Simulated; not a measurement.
# LiLaO2 (P2_1/c): O_i (6-fold void), q = −2

One charge state (−2) of a self-interstitial in LiLaO2 (P2_1/c), run in a cell of 64 host atoms with 1 O put in.

Method: plane-wave PAW DFT, PBEsol; relaxation and single points of a defect supercell at fixed charge in a uniform background.

## Step 1: Starting point

The cell holds 65 atoms: 16 Li, 16 La and 33 O. Cell: a = 10.981 Å, b = 9.563 Å, c = 10.981 Å, α = 111.2°, β = 111.8°, γ = 111.1°. It derives from LiLaO2 (space group P2_1/c). Nearest the centre at fractional (0.441, 0.634, 0.553): O65 at 0.00 Å, La17 at 2.03 Å, O61 at 2.05 Å, La30 at 2.05 Å, O52 at 2.07 Å, Li12 at 2.08 Å, O46 at 2.11 Å, Li1 at 2.44 Å. The cell carries charge −2.

The host's dielectric constants go in as inputs: (4.50, 4.58, 4.51) for the electrons alone, principal values (19.87, 20.07, 24.42) with the ions, from a response run on this crystal (DFPT, PBEsol) at that run's own cell.

The cell's shortest repeat is 9.6 Å.

The total moment is held at 2 μB.

## Step 2: Relaxing the atoms, PBEsol

Each atom starts 0.05 Å or so off its site in a random direction. Forces are taken at one point at (¼, ¼, ¼). The cell holds 2 electrons more than the neutral one, with a uniform background that keeps it neutral on the whole. The moment is locked at 2 μB to get this spin state; other moments, where tried, are runs of their own.

The input, qm2_M2.relax/input.yaml:

```yaml
crystal:
  lattice:
    - [-7.10172383, 6.15869257, 5.67639954]
    - [4.55785073, -6.15869257, 5.72242795]
    - [7.10172383, 6.15869257, -5.67639954]
  atoms:
    - { symbol: Li, position: [0.33570452, 0.3238903, 0.34722589] }
    - { symbol: Li, position: [0.33570452, 0.8238903, 0.84722589] }
    - { symbol: Li, position: [0.83570452, 0.3238903, 0.84722589] }
    - { symbol: Li, position: [0.83570452, 0.8238903, 0.34722589] }
    - { symbol: Li, position: [0.02333559, 0.4261097, 0.26181421] }
    - { symbol: Li, position: [0.02333559, 0.9261097, 0.76181421] }
    - { symbol: Li, position: [0.52333559, 0.4261097, 0.76181421] }
    - { symbol: Li, position: [0.52333559, 0.9261097, 0.26181421] }
    - { symbol: Li, position: [0.16429548, 0.1761097, 0.65277411] }
    - { symbol: Li, position: [0.16429548, 0.6761097, 0.15277411] }
    - { symbol: Li, position: [0.66429548, 0.1761097, 0.15277411] }
    - { symbol: Li, position: [0.66429548, 0.6761097, 0.65277411] }
    - { symbol: Li, position: [0.47666441, 0.0738903, 0.73818579] }
    - { symbol: Li, position: [0.47666441, 0.5738903, 0.23818579] }
    - { symbol: Li, position: [0.97666441, 0.0738903, 0.23818579] }
    - { symbol: Li, position: [0.97666441, 0.5738903, 0.73818579] }
    - { symbol: La, position: [0.31346854, 0.49787746, 0.61403179] }
    - { symbol: La, position: [0.31346854, 0.99787746, 0.11403179] }
    - { symbol: La, position: [0.81346854, 0.49787746, 0.11403179] }
    - { symbol: La, position: [0.81346854, 0.99787746, 0.61403179] }
    - { symbol: La, position: [0.11615433, 0.25212254, 0.06559107] }
    - { symbol: La, position: [0.11615433, 0.75212254, 0.56559107] }
    - { symbol: La, position: [0.61615433, 0.25212254, 0.56559107] }
    - { symbol: La, position: [0.61615433, 0.75212254, 0.06559107] }
    - { symbol: La, position: [0.18653146, 0.00212254, 0.38596821] }
    - { symbol: La, position: [0.18653146, 0.50212254, 0.88596821] }
    - { symbol: La, position: [0.68653146, 0.00212254, 0.88596821] }
    - { symbol: La, position: [0.68653146, 0.50212254, 0.38596821] }
    - { symbol: La, position: [0.38384567, 0.24787746, 0.93440893] }
    - { symbol: La, position: [0.38384567, 0.74787746, 0.43440893] }
    - { symbol: La, position: [0.88384567, 0.24787746, 0.43440893] }
    - { symbol: La, position: [0.88384567, 0.74787746, 0.93440893] }
    - { symbol: O, position: [0.12729314, 0.05250471, 0.16469353] }
    - { symbol: O, position: [0.12729314, 0.55250471, 0.66469353] }
    - { symbol: O, position: [0.62729314, 0.05250471, 0.66469353] }
    - { symbol: O, position: [0.62729314, 0.55250471, 0.16469353] }
    - { symbol: O, position: [0.11218881, 0.19749529, 0.82478842] }
    - { symbol: O, position: [0.11218881, 0.69749529, 0.32478842] }
    - { symbol: O, position: [0.61218881, 0.19749529, 0.32478842] }
    - { symbol: O, position: [0.61218881, 0.69749529, 0.82478842] }
    - { symbol: O, position: [0.37270686, 0.44749529, 0.83530647] }
    - { symbol: O, position: [0.37270686, 0.94749529, 0.33530647] }
    - { symbol: O, position: [0.87270686, 0.44749529, 0.33530647] }
    - { symbol: O, position: [0.87270686, 0.94749529, 0.83530647] }
    - { symbol: O, position: [0.38781119, 0.30250471, 0.17521158] }
    - { symbol: O, position: [0.38781119, 0.80250471, 0.67521158] }
    - { symbol: O, position: [0.88781119, 0.30250471, 0.67521158] }
    - { symbol: O, position: [0.88781119, 0.80250471, 0.17521158] }
    - { symbol: O, position: [0.08328271, 0.18499896, 0.47130777] }
    - { symbol: O, position: [0.08328271, 0.68499896, 0.97130777] }
    - { symbol: O, position: [0.58328271, 0.18499896, 0.97130777] }
    - { symbol: O, position: [0.58328271, 0.68499896, 0.47130777] }
    - { symbol: O, position: [0.28630881, 0.06500104, 0.64828375] }
    - { symbol: O, position: [0.28630881, 0.56500104, 0.14828375] }
    - { symbol: O, position: [0.78630881, 0.06500104, 0.14828375] }
    - { symbol: O, position: [0.78630881, 0.56500104, 0.64828375] }
    - { symbol: O, position: [0.41671729, 0.31500104, 0.52869223] }
    - { symbol: O, position: [0.41671729, 0.81500104, 0.02869223] }
    - { symbol: O, position: [0.91671729, 0.31500104, 0.02869223] }
    - { symbol: O, position: [0.91671729, 0.81500104, 0.52869223] }
    - { symbol: O, position: [0.21369119, 0.43499896, 0.35171625] }
    - { symbol: O, position: [0.21369119, 0.93499896, 0.85171625] }
    - { symbol: O, position: [0.71369119, 0.43499896, 0.85171625] }
    - { symbol: O, position: [0.71369119, 0.93499896, 0.35171625] }
  supercell: [1, 1, 1]
  defects:
    - { interstitial: { symbol: O, position: [0.441262, 0.633824, 0.55312] } }
total_charge: -2
basis:
  ecutwfc: 420
  xc_grid: 2
hamiltonian:
  xc: pbesol
kpoints:
  mp_grid: { grid: [1, 1, 1], shift: [0.25, 0.25, 0.25] }
magnetization:
  spin_polarized: true
  initial_magnetization: 2
  spin_locking: { lock_magnetization: hard }
scf:
  occupations: { method: fixed }
  max_iter: 80
output:
  forces: true
  charged_corrections:
    epsilon: [4.5, 4.58, 4.51]
    static_epsilon: [[20.94, 0.0, 1.74], [0.0, 19.87, 0.0], [1.74, 0.0, 23.55]]
relax:
  f_tol: 0.02
  max_steps: 80
  random_displacement: { amplitude: 0.05, seed: 6305 }
checkpoint:
  write: "../qm2_M2.relax.run"
  compress: false
  write_wavefunctions: true
  write_every: 100000
```

Command:

```console
$ dft run input.yaml --threads 4 --pin off --max-ram 7536MiB --backend cpu --events-out ev --progress --plain --runs-dir out
```

Numbers of over 12 decimals in the logs are rounded to 6 here.

The log of the run:

```text
[... repeated set-up lines and file paths are left out, and long positions are rounded to six places ...]
Engine: dft, aarch64-unknown-linux-gnu
Pseudopotentials: kind: paw
Pseudopotential: Li, paw, valence charge 3, recommended cutoff 420 eV (normal), Li.paw
Pseudopotential: La, paw, valence charge 11, recommended cutoff 420 eV (normal), La.paw
Pseudopotential: O, paw, valence charge 6, recommended cutoff 420 eV (normal), O.paw
Functional definition: PBEsol
  exchange = pbesol_x
  correlation = pbesol_c
Crystal: 65 atoms, lattice volume = 819.245 Å³
Basis set: ecut = 420 eV, 16015 PW (Γ), exchange–correlation on 150×128×150 points (8 copies of the dense FFT grid, shifted against one another)
Bands: 278, of which v1, the nominal top of the filled ones, is band 212 counted from 1 (211 counted from 0)
Symmetry: 1 space group operations
k-points: 1
Non-local potential: Li, projectors of the file, l = 0: 3, l = 1: 2, l = 2: 1
Non-local potential: La, projectors of the file, l = 0: 3, l = 1: 2, l = 2: 2, l = 3: 3
Non-local potential: O, projectors of the file, l = 0: 2, l = 1: 2, l = 2: 1
PAW form: soft (Blöchl's): semilocal exchange-correlation on the pseudo side does not see the compensation charge
PAW frozen core: La, regenerated for the run's functional, and the local potential with it (the file was generated under x = pbe(κ = 0.804, μ = 0.219515), c = pbe(β = 0.066725))
PAW frozen core: O, regenerated for the run's functional, and the local potential with it (the file was generated under x = pbe(κ = 0.804, μ = 0.219515), c = pbe(β = 0.066725))
PAW one-centre angular grid: Li, 110 points (default); XC on 64 Gauss nodes
PAW one-centre angular grid: La, 590 points (default); XC on 64 Gauss nodes
PAW one-centre angular grid: O, 110 points (default); XC on 64 Gauss nodes
Initial density: superposition of atomic densities (chi_scale 0.1, normalization cell, long waves kept (reshape's long-wave potential 0.21 eV rms))
Starting moments: Σ|m| = 2 μB on 65 of 65 sites
Initial wavefunctions: pseudopotential atomic-orbital guess
Functional: x = pbesol(κ = 0.804, μ = 0.123457), c = pbesol(β = 0.046)
SCF iter   1: F=—  HF=-120417.143103 eV  |F-HF|=—  |Δ(HF+E_count)|=         —  Δρ=4.15e-2 (↑4.15e-2 ↓4.09e-2)  dr2=6.34e1  dr2_m=3.57e-1  M=2.000 μB ∫|m|=2.034 μB  β_m=0.30  ethr=3.10e-3  ⟨swp⟩=4.5  Hψ=1900  notcnv=0  defer=90
preconditioner: auto → Resta (q_TF=auto, 2.445 Å⁻¹)  ε∞=6.2  [insulator: Δε(μ)=0.034 eV  Ē_g=10.826 eV  n_scr=206 (ndim 8)  ℏωp=24.6 eV  f_vac=0.000  ε∞_Penn≈6.2]
spin=Collinear: Resta preconditioning applied to the charge; magnetization (m = ρ↑ − ρ↓) channel mixes plain (no charge-response kernel on spin).
SCF iter   2: F=—  HF=-120408.247047 eV  |F-HF|=—  |Δ(HF+E_count)|=    8.90e0  Δρ=1.66e-2 (↑1.60e-2 ↓1.66e-2)  dr2=8.94e0  dr2_m=3.23e-1  M=2.000 μB ∫|m|=2.023 μB  β_m=0.34  ethr=3.10e-3  ⟨swp⟩=5.0  Hψ=1000  notcnv=0  defer=120
SCF iter   3: F=—  HF=-120407.786941 eV  |F-HF|=—  |Δ(HF+E_count)|=   4.60e-1  Δρ=1.09e-2 (↑9.97e-3 ↓1.09e-2)  dr2=3.89e0  dr2_m=1.42e-1  M=2.000 μB ∫|m|=2.025 μB  β_m=0.61  ethr=2.11e-3  ⟨swp⟩=3.5  Hψ=609  notcnv=0  defer=128
SCF iter   4: F=—  HF=-120407.651024 eV  |F-HF|=—  |Δ(HF+E_count)|=   1.36e-1  Δρ=4.90e-3 (↑4.90e-3 ↓4.58e-3)  dr2=7.63e-1  dr2_m=1.54e-2  M=2.000 μB ∫|m|=2.081 μB  β_m=0.57  ethr=9.18e-4  ⟨swp⟩=4.0  Hψ=908  notcnv=0  defer=124
SCF iter   5: F=—  HF=-120407.573055 eV  |F-HF|=—  |Δ(HF+E_count)|=   7.80e-2  Δρ=1.47e-3 (↑1.47e-3 ↓1.46e-3)  dr2=8.62e-2  dr2_m=1.59e-3  M=2.000 μB ∫|m|=2.103 μB  β_m=0.68  ethr=1.80e-4  ⟨swp⟩=4.5  Hψ=972  notcnv=0  defer=124
SCF iter   6: F=—  HF=-120407.590990 eV  |F-HF|=—  |Δ(HF+E_count)|=   1.79e-2  Δρ=1.73e-3 (↑9.37e-4 ↓1.73e-3)  dr2=5.65e-2  dr2_m=2.95e-3  M=2.000 μB ∫|m|=2.110 μB  β_m=0.64  ethr=2.03e-5  ⟨swp⟩=5.0  Hψ=883  notcnv=0  defer=128
SCF iter   7: F=—  HF=-120407.590387 eV  |F-HF|=—  |Δ(HF+E_count)|=   6.03e-4  Δρ=6.79e-4 (↑4.16e-4 ↓6.79e-4)  dr2=8.99e-3  dr2_m=3.97e-4  M=2.000 μB ∫|m|=2.113 μB  β_m=0.62  ethr=1.33e-5  ⟨swp⟩=4.0  Hψ=808  notcnv=0  defer=128
SCF iter   8: F=—  HF=-120407.590208 eV  |F-HF|=—  |Δ(HF+E_count)|=   1.79e-4  Δρ=2.87e-4 (↑2.11e-4 ↓2.87e-4)  dr2=1.97e-3  dr2_m=7.43e-5  M=2.000 μB ∫|m|=2.114 μB  β_m=0.62  ethr=2.12e-6  ⟨swp⟩=2.5  Hψ=930  notcnv=0  defer=128
SCF iter   9: F=—  HF=-120407.590212 eV  |F-HF|=—  |Δ(HF+E_count)|=   3.69e-6  Δρ=1.01e-4 (↑9.17e-5 ↓1.01e-4)  dr2=3.14e-4  dr2_m=6.58e-6  M=2.000 μB ∫|m|=2.113 μB  β_m=0.68  ethr=4.65e-7  ⟨swp⟩=2.0  Hψ=810  notcnv=0  defer=128
SCF iter  10: F=—  HF=-120407.590245 eV  |F-HF|=—  |Δ(HF+E_count)|=   3.26e-5  Δρ=6.90e-5 (↑5.17e-5 ↓6.90e-5)  dr2=1.26e-4  dr2_m=1.70e-6  M=2.000 μB ∫|m|=2.113 μB  β_m=0.62  ethr=7.41e-8  ⟨swp⟩=2.5  Hψ=801  notcnv=0  defer=128
SCF iter  11: F=—  HF=-120407.590240 eV  |F-HF|=—  |Δ(HF+E_count)|=   4.93e-6  Δρ=1.93e-5 (↑1.66e-5 ↓1.93e-5)  dr2=9.24e-6  dr2_m=7.45e-7  M=2.000 μB ∫|m|=2.112 μB  β_m=0.70  ethr=2.36e-9  ⟨swp⟩=4.0  Hψ=2117  notcnv=0
SCF iter  12: F=—  HF=-120407.590243 eV  |F-HF|=—  |Δ(HF+E_count)|=   3.15e-6  Δρ=1.19e-5 (↑1.19e-5 ↓1.01e-5)  dr2=4.23e-6  dr2_m=2.15e-7  M=2.000 μB ∫|m|=2.112 μB  β_m=0.72  ethr=2.18e-9  ⟨swp⟩=5.0  Hψ=1372  notcnv=0
SCF iter  13: F=-120407.590243 eV  HF=-120407.590243 eV  |F-HF|=7.54e-7  |Δ(HF+E_count)|=   3.92e-7  Δρ=7.44e-6 (↑7.44e-6 ↓5.37e-6)  dr2=1.73e-6  dr2_m=7.46e-8  M=2.000 μB ∫|m|=2.112 μB  ethr=9.97e-10  ⟨swp⟩=4.5  Hψ=1369  notcnv=0
SCF 1 converged in 13 iterations: F = -120407.590243 eV  dr2 = 1.73e-6
  greatest PAW one-centre occupation: 1.000 electrons in one spin orbital (limit 2), on the Li atom at site 2 (counted from 0), in its partial waves of l = 0
relax step   1: F+E_penalty+E_count = -120407.59024252 eV  Δ(F+E_penalty+E_count) = +0.000e0 eV  max|allowed force component| = 5.241e0 eV/Å  Δτ_max = 0.0000 Å  (13 SCF iters, dr2 threshold 1.00e-5 eV, accepted)
[... the SCF cycles and remarks between the steps are left out from here to the last step ...]
relax step   2: F+E_penalty+E_count = -120410.26795996 eV  Δ(F+E_penalty+E_count) = -2.678e0 eV  max|allowed force component| = 2.462e0 eV/Å  Δτ_max = 0.1949 Å  (8 SCF iters, dr2 threshold 1.00e-4 eV, accepted)
relax step   3: F+E_penalty+E_count = -120411.13983244 eV  Δ(F+E_penalty+E_count) = -8.719e-1 eV  max|allowed force component| = 1.438e0 eV/Å  Δτ_max = 0.1992 Å  (8 SCF iters, dr2 threshold 1.00e-4 eV, accepted)
relax step   4: F+E_penalty+E_count = -120411.50262094 eV  Δ(F+E_penalty+E_count) = -3.628e-1 eV  max|allowed force component| = 4.923e-1 eV/Å  Δτ_max = 0.2000 Å  (7 SCF iters, dr2 threshold 1.00e-4 eV, accepted)
[...]
relax step  23: F+E_penalty+E_count = -120411.78846265 eV  Δ(F+E_penalty+E_count) = -3.472e-3 eV  max|allowed force component| = 2.974e-2 eV/Å  Δτ_max = 0.0476 Å  (7 SCF iters, dr2 threshold 4.58e-7 eV, accepted)
relax step  24: F+E_penalty+E_count = -120411.79013382 eV  Δ(F+E_penalty+E_count) = -1.671e-3 eV  max|allowed force component| = 5.139e-2 eV/Å  Δτ_max = 0.0726 Å  (9 SCF iters, accepted)
relax step  25: F+E_penalty+E_count = -120411.79122084 eV  Δ(F+E_penalty+E_count) = -1.087e-3 eV  max|allowed force component| = 2.857e-2 eV/Å  Δτ_max = 0.0116 Å  (6 SCF iters, dr2 threshold 1.16e-6 eV, accepted)
relax step  26: F+E_penalty+E_count = -120411.79024360 eV  Δ(F+E_penalty+E_count) = +9.772e-4 eV  max|allowed force component| = 6.802e-2 eV/Å  Δτ_max = 0.0494 Å  (8 SCF iters, rejected (line search))
SCF iter   1: F=—  HF=-120411.791907 eV  |F-HF|=—  |Δ(HF+E_count)|=         —  Δρ=7.40e-4 (↑3.50e-4 ↓7.40e-4)  dr2=4.15e-3  dr2_m=1.23e-3  M=2.000 μB ∫|m|=2.129 μB  β_m=0.30  ethr=8.58e-6  ⟨swp⟩=5.0  Hψ=1092  notcnv=0  defer=128
SCF iter   2: F=—  HF=-120411.791979 eV  |F-HF|=—  |Δ(HF+E_count)|=   7.21e-5  Δρ=5.07e-4 (↑2.49e-4 ↓5.07e-4)  dr2=1.68e-3  dr2_m=6.39e-4  M=2.000 μB ∫|m|=2.129 μB  β_m=0.56  ethr=9.79e-7  ⟨swp⟩=2.0  Hψ=753  notcnv=0  defer=128
SCF iter   3: F=—  HF=-120411.792298 eV  |F-HF|=—  |Δ(HF+E_count)|=   3.19e-4  Δρ=1.86e-4 (↑1.04e-4 ↓1.86e-4)  dr2=5.42e-4  dr2_m=5.22e-5  M=2.000 μB ∫|m|=2.128 μB  β_m=0.52  ethr=3.96e-7  ⟨swp⟩=2.0  Hψ=818  notcnv=0  defer=128
SCF iter   4: F=—  HF=-120411.792251 eV  |F-HF|=—  |Δ(HF+E_count)|=   4.74e-5  Δρ=3.68e-5 (↑3.00e-5 ↓3.68e-5)  dr2=3.28e-5  dr2_m=1.55e-6  M=2.000 μB ∫|m|=2.128 μB  β_m=0.57  ethr=1.28e-7  ⟨swp⟩=2.0  Hψ=816  notcnv=0  defer=118
SCF iter   5: F=—  HF=-120411.792296 eV  |F-HF|=—  |Δ(HF+E_count)|=   4.57e-5  Δρ=1.71e-5 (↑1.50e-5 ↓1.71e-5)  dr2=8.06e-6  dr2_m=1.16e-7  M=2.000 μB ∫|m|=2.129 μB  β_m=0.61  ethr=7.73e-9  ⟨swp⟩=2.0  Hψ=832  notcnv=0  defer=118
SCF iter   6: F=—  HF=-120411.792296 eV  |F-HF|=—  |Δ(HF+E_count)|=   1.29e-7  Δρ=5.68e-6 (↑4.38e-6 ↓5.68e-6)  dr2=5.90e-7  dr2_m=6.15e-8  M=2.000 μB ∫|m|=2.129 μB  β_m=0.77  ethr=1.90e-9  ⟨swp⟩=2.0  Hψ=834  notcnv=0  defer=118
SCF iter   7: F=—  HF=-120411.792296 eV  |F-HF|=—  |Δ(HF+E_count)|=   2.81e-7  Δρ=2.70e-6 (↑2.70e-6 ↓2.55e-6)  dr2=1.87e-7  dr2_m=2.79e-9  M=2.000 μB ∫|m|=2.129 μB  β_m=0.68  ethr=1.39e-10  ⟨swp⟩=2.0  Hψ=834  notcnv=0  defer=118
SCF iter   8: F=-120411.792296 eV  HF=-120411.792296 eV  |F-HF|=2.39e-9  |Δ(HF+E_count)|=   2.19e-8  Δρ=7.55e-7 (↑7.55e-7 ↓7.16e-7)  dr2=1.48e-8  dr2_m=5.22e-10  M=2.000 μB ∫|m|=2.129 μB  ethr=2.36e-11  ⟨swp⟩=4.0  Hψ=1550  notcnv=0
SCF 27 converged in 8 iterations: F = -120411.792296 eV  dr2 = 1.48e-8
relax step  27: F+E_penalty+E_count = -120411.79229635 eV  Δ(F+E_penalty+E_count) = -1.076e-3 eV  max|allowed force component| = 1.899e-2 eV/Å  Δτ_max = 0.0242 Å  (8 SCF iters, accepted)
NSCF: frozen V_eff on 1 k-points
the band table was solved once a step of the walk had ended and its energy, with any forces and stress, was formed, with the checks that follow a solve (2877 applications of the Hamiltonian). They found nothing against the state; [...]
SCF converged after 8 iterations
Stability checked in part: among states of this total moment the steps that led to this state did not find it unstable. No probe was made; neither looks for a lower state of another moment (fixed_total_moment; see scf.lower_state_search)
Magnetization: 2.0000 μB (213.0000 up, 211.0000 down)
Absolute magnetization: 2.1363 μB (∫|ρ↑−ρ↓|, with the PAW one-centre terms)
Spin contamination: 0.0061 ħ² per cell (⟨S²⟩ above its minimum at these occupations)
Per-site moments (μB) at R_I (Å): [(0.000702492, 0.827944), (0.000786652, 0.791113), (0.000212428, 0.774902), [... 62 left out ...]
Free energy (F): -120411.792296 eV
Harris-Foulkes:  -120411.792296 eV  (|F-HF|=2.39e-9)
Internal energy: -120411.792296 eV  (E = F + TS)
E sigma→0 (E₀):  -120411.792296 eV
Fermi energy:    11.163833 (↑ 12.277836, ↓ 8.738259) eV
--- Per-component energies (eV) ---
  E_band       = -1204.114499
  E_kinetic    = 9286.819987
  E_local      = -16286.589728  (includes V_loc(G=0)·N_el)
  E_nonlocal   = 2642.758391
  E_hartree    = 5661.011854
  E_xc         = -4853.926500
  E_vxc        = -5748.765616  (∫ρ·V_xc dr)
  E_paw        = -90613.472608  (= ΣΔE_a)
  E_vpaw       = -2420.443595  (= ΣTr[D̂ρ^β])
  E_aug_tail   = 0.079987  (compensation charges beyond the density's cutoff)
  E_ewald      = -26252.350333
  E_core_change = 3.876652  (= ΣΔE_core)
  E_smearing   = -0.000000  (= −TS)
  E_closure    = 0.000000  (closes the sum)
  E_deformation_potential = -41.486620  (in the stress; not in F)
  Σ components = -120411.792296   (vs F -120411.792296, Δ=0.00e0)
--- Forces (eV/Å), atoms counted from 1 ---
  atom   1  Li     0.00731586     0.00018742    -0.00324524
  atom   2  Li     0.00226431    -0.00022232    -0.00473554
  [... 9 atoms left out ...]
  atom  12  Li    -0.00402182     0.00857483     0.00295199
  [... 4 atoms left out ...]
  atom  17  La     0.00356590     0.00753058     0.00823506
  [... 12 atoms left out ...]
  atom  30  La     0.00073117     0.00499243     0.00533469
  [... 9 atoms left out ...]
  atom  40  O     -0.00589998    -0.00413933    -0.00597425
  [... 5 atoms left out ...]
  atom  46  O     -0.00631669     0.00087260     0.00379400
  [... 5 atoms left out ...]
  atom  52  O      0.00807389    -0.01061197     0.00515349
  [... 4 atoms left out ...]
  atom  57  O      0.00110509    -0.00121173    -0.00224518
  [... 3 atoms left out ...]
  atom  61  O      0.00226791    -0.00056259    -0.00656972
  [... 3 atoms left out ...]
  atom  65  O     -0.00834439    -0.01898616    -0.00165514
  max |Σ_I F_I| component: 3.29e-5 eV/Å
--- Charged-cell corrections in eV (Makov–Payne, q = -2.000 e, ε = [[20.940, 0.000, 1.740], [0.000, 19.870, 0.000], [1.740, 0.000, 23.550]]) ---
  F (periodic)     = -120411.792296  (uncorrected; the corrections below are reported, never added to it)
  E_corr1          = +0.413392  (monopole, q²α_M/2ε̄L, of the cell on which ε is isotropic)
  F Makov-Payne    = -120411.378904  (F + E_corr1; no measured alignment; for a localised charge, not one spread in a band: unchecked)
  no potential alignment in this run, which stands beside a crystal: run the host's input off dft write-host-input, and read the two finished runs by dft place-levels (neither reads a slab, a wire or a sheet, whose cell leaves a vacuum)
--- Band table (eV) ---
  k-point 0 ↑: bands = ["-33.9931", "-33.9706", "-33.9286", "-33.9271", [... 270 left out ...] "14.1868", "14.2031", "14.2091", "14.2148"]
  k-point 0 ↓: bands = ["-33.9933", "-33.9698", "-33.9282", "-33.9164", [... 270 left out ...] "14.2042", "14.2160", "14.2203", "14.2274"]
--- Relaxed structure (27 steps of the walk, 23 accepted, 0 SCFs on fresh bases) ---
  F+E_penalty+E_count = -120411.79229635 eV   max|allowed force component| = 1.899e-2 eV/Å
  atoms:
    - { symbol: Li, position: [0.363500, 0.369125, 0.377185] }
    - { symbol: Li, position: [0.330379, 0.824975, 0.848063] }
    [... 9 atoms left out ...]
    - { symbol: Li, position: [0.693604, 0.696990, 0.653422] }
    [... 4 atoms left out ...]
    - { symbol: La, position: [0.317787, 0.501664, 0.617146] }
    [... 12 atoms left out ...]
    - { symbol: La, position: [0.376131, 0.740441, 0.431931] }
    [... 9 atoms left out ...]
    - { symbol: O, position: [0.625674, 0.704359, 0.852638] }
    [... 5 atoms left out ...]
    - { symbol: O, position: [0.376192, 0.807668, 0.678552] }
    [... 5 atoms left out ...]
    - { symbol: O, position: [0.597934, 0.704285, 0.443701] }
    [... 4 atoms left out ...]
    - { symbol: O, position: [0.411707, 0.304470, 0.535808] }
    [... 3 atoms left out ...]
    - { symbol: O, position: [0.169797, 0.397723, 0.335912] }
    [... 3 atoms left out ...]
    - { symbol: O, position: [0.495518, 0.634004, 0.558627] }
```

It took 10 min on 4 threads of Arm Neoverse V1, shared host; peak memory 2.7 GiB.

(Continued in part 2 of 3.)

[Logs are printed without paths, hosts, clocks, repeated set-up lines and the standing remarks that a program may print on its own settings, such as how far it seeks lower states.]

[Hosts, paths, dates, database ids (printed as entryN), source tags and the programs' standing remarks are cut or masked in the printed files.]

[A defect's name tells the site on which it was built; relaxed atoms can leave that site.]

[For some hosts the program warned that the k-mesh of the response run may be too coarse for force constants and the static dielectric constant; such warnings are not shown here.]
